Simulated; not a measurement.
Records of electronic-structure calculations.

## Phonon transport in Tm (P6_3/mmc)

The structure is hexagonal, space group P6_3/mmc (No. 194). Conventional cell: a = 3.546 Å, b = 3.546 Å, c = 5.503 Å, α = 90.00°, β = 90.00°, γ = 120.00°. Nearest to Tm lie 12 Tm at 3.43 to 3.55 Å.

```xyz
2
Lattice="3.5463 0.0000 0.0000 -1.7731 3.0711 0.0000 0.0000 0.0000 5.5028" Properties=species:S:1:pos:R:3 pbc="T T T"
Tm    0.0000    2.0474    1.3757
Tm    1.7731    1.0237    4.1271
```

```yaml
method: DFT PBE, scalar-relativistic, plane waves, norm-conserving pseudopotentials, 4f in core
program: unnamed code
settings_of_one_run: cutoff 680.285 eV, 12×12×8 k-mesh, Methfessel-Paxton occupations, smearing width 0.2 eV, search for lower states off, third order supercell 3×3×2, pair cutoff 3.696 Å, distances inside cutoff 2, atoms in the supercell 36, q-mesh of the transport sums 21×21×11, isotopes natural, 3×3×2 supercell, PAW set nc
cost: 5 runs, 3.9 min in all on 1 × NVIDIA GB200 with 18 threads of Arm Neoverse V2, shared host (the runs of this entry)
notes: The files freeze the 4f shell of Tm into the core, so its moment is left out. This is a metal: electrons carry heat too and also scatter phonons, and neither is in this figure, so it is the lattice part alone, without the scattering by electrons that would lower it. The conductivities include the coherence part between close branches; the shares for grains, isotopes, branches and paths are of the relaxation-time populations alone. Cubic couplings among atoms farther apart than the pair cutoff are dropped, and neither the cutoff nor the q-mesh was shown to be converged here. The 4f electrons are frozen in the core as for a trivalent ion, so valence changes and magnetic order are left out.
highest_frequency: 119.2 cm⁻¹
debye_temperature_from_the_second_moment: 153 K
kappa_at_300_k_relaxation_time: 8.875 W/m/K
kappa_at_300_k_full_solution: 11.24 W/m/K
mean_free_path_at_half_of_kappa: 29.9 nm
share_of_kappa_above_the_three_lowest_branches: 0.32
```

The lattice of Tm conducts 11.2 W/(m K) at 300 K by PBE (mean over directions, full solution). The full solution lies +27 % from the relaxation-time value at 300 K, a sign that momentum-conserving scattering matters.

**Phonon transport in RaF2 (Fm-3m)**

The structure is cubic, space group Fm-3m (No. 225). Conventional cell: a = 6.368 Å, b = 6.368 Å, c = 6.368 Å, α = 90.00°, β = 90.00°, γ = 90.00°. Nearest to Ra lie 8 F at 2.76 Å. Nearest to F lie 4 Ra at 2.76 Å. Farther neighbours and most contacts between anions are not listed.

```
Ra F
1.0
     0.00000    3.18400    3.18400
     3.18400    0.00000    3.18400
     3.18400    3.18400    0.00000
Ra F
1 2
Direct
  0.00000 0.00000 0.00000
  0.25000 0.25000 0.25000
  0.75000 0.75000 0.75000
```

```yaml
method: DFT PBE, scalar-relativistic, plane waves, PseudoDojo norm-conserving pseudopotentials
program: unnamed code
settings_of_one_run: cutoff 1142.88 eV, 6×6×6 k-mesh, fixed occupations, search for lower states off, third order supercell 3×3×3, pair cutoff 4.653 Å, distances inside cutoff 3, atoms in the supercell 81, q-mesh of the transport sums 17×17×17, isotopes natural, dipole term asked on, 6×6×6 q-mesh, PAW set nc
cost: 5 runs, 7.5 min in all on 1 × NVIDIA GB200 with 18 threads of Arm Neoverse V2, shared host (the runs of this entry)
notes: The database entry behind the starting cell is an old determination (1936). The program’s warnings: phonon interpolation lacks quadrupole term and rigid motions undeclared. The conductivities include the coherence part between close branches; the shares for grains, isotopes, branches and paths are of the relaxation-time populations alone. Cubic couplings among atoms farther apart than the pair cutoff are dropped, and neither the cutoff nor the q-mesh was shown to be converged here.
highest_frequency: 310 cm⁻¹
debye_temperature_from_the_second_moment: 333 K
kappa_at_300_k_relaxation_time: 7.542 W/m/K
kappa_at_300_k_full_solution: 7.658 W/m/K
mean_free_path_at_half_of_kappa: 53.3 nm
share_of_kappa_above_the_three_lowest_branches: 0.084
```

The lattice of RaF2 conducts 7.66 W/(m K) at 300 K by PBE (mean over directions, full solution). The full solution lies +2 % from the relaxation-time value at 300 K, so the relaxation-time approximation serves here.

[Logs are printed without paths, hosts, clocks, repeated set-up lines and the standing remarks that a program may print on its own settings, such as how far it seeks lower states.]

[Hosts, paths, dates, database ids (printed as entryN), source tags and the programs' standing remarks are cut or masked in the printed files.]

[A step with changed settings may run another functional than the one named; its input shows which.]
